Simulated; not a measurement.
# MnRh: exchange against strain, a fit and a prediction

How does one exchange coupling of MnRh follow strain? One row of the series is withheld as a test of the fit.

Program: an electronic-structure code. Level of theory: PBEsol; plane-wave spin-polarised DFT, collinear, PAW, exchange couplings from one run's states; PAW set soft_1. Results are calculated unless marked as measured.

In doubt: couplings from runs with rigid moments are approximate, which bears on exchange couplings and what follows from them.

## Step 1: The starting structure

Symmetry: Pm-3m, No. 221, cubic system. The conventional cell has a = 3.044 Å, b = 3.044 Å, c = 3.044 Å, α = 90.00°, β = 90.00°, γ = 90.00°. Nearest to Mn lie 8 Rh at 2.64 Å. Rh has 8 Mn at 2.64 Å nearest. Farther neighbours are not listed.

## Step 2: The reference run

File input.yaml:

```yaml
crystal:
  lattice:
    - [3.044, 0.0, 0.0]
    - [0.0, 6.088, 0.0]
    - [0.0, 3.044, 3.044]
  atoms:
    - { symbol: Mn, position: [0.0, 0.0, 0.0], spin: 3.5 }
    - { symbol: Mn, position: [0.0, 0.5, 0.0], spin: -3.5 }
    - { symbol: Rh, position: [0.5, 0.0, 0.5] }
    - { symbol: Rh, position: [0.5, 0.5, 0.5] }
magnetization:
  spin_polarized: true
kpoints:
  mp_grid: { grid: [14, 7, 14] }
  band_path:
    path:
      - [0.0, 0.0, 0.0]
      - [0.0, -0.5, 0.0]
      - [0.0, -1.0, -0.5]
      - [0.0, 0.0, 0.0]
      - [-0.5, 0.0, 0.0]
      - [-0.5, -0.5, 0.0]
      - [-0.5, -1.0, -0.5]
    npoints: 11
hamiltonian:
  xc: pbesol
  pseudopotentials: { kind: paw, paw: { folder: soft_1 }, xc_functional: pbe }
scf:
  occupations: { method: fermi_dirac, width: 0.1 }
  lower_state_search: "off"
output:
  write_bands: true
  eigenstates:
    nscf_kmesh: { grid: [14, 7, 14] }
    top_band: c64
    exchange_couplings: { magnetic: [{ species: Mn }], moments: rigid }
checkpoint:
  read: ground.run
```

Run with:

```console
dft run input.yaml --threads 4 --pin off --max-ram 8192MiB --backend cpu --events-out ev --progress --plain --runs-dir out
```

Numbers of over 12 decimals in the logs are rounded to 6 here.

What it wrote:

```text
Engine: dft, aarch64-unknown-linux-gnu
Pseudopotentials: kind: paw
Pseudopotential: Mn, paw, valence charge 15, recommended cutoff 420 eV (normal), soft_1/Mn.paw
Pseudopotential: Rh, paw, valence charge 17, recommended cutoff 420 eV (normal), soft_1/Rh.paw
Functional definition: PBEsol
  exchange = pbesol_x
  correlation = pbesol_c
Crystal: 4 atoms, lattice volume = 56.411 Å³
[...]
k-point 0 ↑: bands = [... 28 lower, 17.8498, 18.2161, 18.6327, 18.6327, 18.8061, 18.8061, 19.8306, 19.8856, ... 7 higher]
  k-point 1 ↑: bands = [... 28 lower, 17.6302, 17.8054, 18.5303, 18.5929, 18.6465, 19.1108, 19.7812, 19.8807, ... 7 higher]
  k-point 2 ↑: bands = [... 28 lower, 16.9102, 17.6119, 18.2502, 18.3570, 18.4758, 19.2351, 19.6455, 19.9043, ... 7 higher]
  k-point 159 ↓: bands = [... 28 lower, 17.1675, 17.2485, 17.5021, 18.0746, 18.8133, 19.1750, 19.7782, 20.5504, ... 7 higher]
[key lines of the parts left out:]
SCF converged after 2 iterations
Magnetization: 0.0000 μB (32.0000 up, 32.0000 down)
Free energy (F): -20415.346618 eV
Fermi energy:    18.229743 eV
```

The job ended after 52 s (4 threads of Arm Neoverse V2, shared host; peak memory 1.2 GiB).

The state is antiferromagnetic, the couplings are taken by the formula for rigid moments, and E = −Σ J_ij e_i·e_j over ordered pairs of unit vectors. The series follows the Mn–Mn pairs at 3.04 Å that are the strongest in this run (other pairs at that distance have -5.21 to -5.21 meV and are not followed). The other runs scale the cell and the atoms with it by 1 + ε, without relaxing, and converge the same order anew.

## Step 3: The series

| strain ε (%) | J (meV) | mean-field temperature (K) | largest moment (μB) | cheapest rotation on the mesh | gap |
| --- | --- | --- | --- | --- | --- |
| -4 | -10.94 | 408 | 3.18 | negative | none |
| -2 | -9.539 | 336 | 3.36 | negative | none |
| -1 | ? | ? | ? | ? | ? |
| 0 | -7.962 | 284 | 3.53 | negative | none |
| +1 | -7.158 | 262 | 3.61 | negative | none |
| +2 | -6.428 | 241 | 3.68 | negative | none |
| +4 | -5.244 | 203 | 3.81 | negative | none |

The cheapest rotation is the lowest energy of a small turn of the moments; a negative one marks a state that is not the lowest by its couplings. Wanted: J at strain ε = -1 %.

## Step 4: The fit

J is a net of several terms, and no law is assured; as a first guess try a power of the distance, |J| ∝ d^(−n), a straight line of ln|J| against ln(1 + ε): ln|J| = a + b ln(1 + ε), with n = −b.

| x = ln(1 + ε) | y = ln\|J\| | x − x̄ | y − ȳ | fit |
| --- | --- | --- | --- | --- |
| -0.04082 | 2.392 | -0.0421 | 0.358 | 2.426 |
| -0.02020 | 2.255 | -0.0215 | 0.221 | 2.234 |
| 0 | 2.075 | -0.00132 | 0.0399 | 2.047 |
| 0.009950 | 1.968 | 0.00863 | -0.0665 | 1.955 |
| 0.01980 | 1.861 | 0.0185 | -0.174 | 1.863 |
| 0.03922 | 1.657 | 0.0379 | -0.378 | 1.683 |

With x̄ = 0.001325 and ȳ = 2.035, least squares gives b = Σ(x − x̄)(y − ȳ)/Σ(x − x̄)² = -9.278 and a = ȳ − b x̄ = 2.047. At x = -0.01005 the line gives y = 2.140, so J = -8.50 meV.

## Step 5: What came out

- J predicted by the fit: -8.50 meV
- J of the withheld run: -8.78 meV
- mean-field temperature of the withheld run: 309 K
- largest moment of the withheld run: 3.45 μB
- its cheapest rotation and gap: negative, none

What this shows: The fit predicts -8.50 meV, and the withheld run gave -8.78 meV: a miss of 3.1 %. The line holds the rows used within 4 % of J. The mean exponent is n = 9.3; between neighbouring rows it runs from 6.6 to 11. In 7 of the 7 runs the program gave no Tyablikov temperature (state not lowest). In every row the state is not the lowest by its own couplings, so another order may lie lower. Where the cheapest rotation is negative the state is not the lowest by its own couplings, or nearly so, and the mean-field temperature can be that of another order; the fit is made on J alone. At constrained moments the reference run gives -5.80 meV for these pairs.

**Limits.** Computed site moments are counted inside spheres whose size follows the cell. Couplings at rigid moments can miss size and sign. Atoms were strained with the cell and not relaxed. Temperatures are mean-field values for classical spins, which lie above the model's own transition. Against total energies, these couplings put the other orders at 47 meV («ferro +», self-consistent 3.1), 37 meV («antiferro q=(1/2,1/2,1/2) +−», self-consistent 64) and 87 meV («antiferro q=(0,0,1/2) +−», self-consistent 92) a magnetic atom above «antiferro q=(0,1/2,1/2) +−» (free energies at a smearing of 0.1 eV; pairs out to 10.5 Å, the last 1 Å of which moves the sums by up to 5.1 meV; q in fractions of the reciprocal vectors of the smallest cell). Against total energies at zero width, «ferro +» would lie lowest, so the choice of state hangs on the smearing. The cell is a database entry; whether it is the phase that this substance takes at low temperature was not checked, so the results belong to this structure alone. The program's own search for lower states was off in the run that this rests on.

[Logs and program files are shortened in this print: banners, set-up blocks, solver, clock and traceback lines can be left out without a mark of their own.]

[Logs are printed without paths, hosts, clocks, repeated set-up lines and the standing remarks that a program may print on its own settings, such as how far it seeks lower states.]

[Hosts, paths, dates, database ids (printed as entryN), source tags and the programs' standing remarks are cut or masked in the printed files.]

[Where a cell is said to come from a database of computed structures, the database is the Materials Project.]
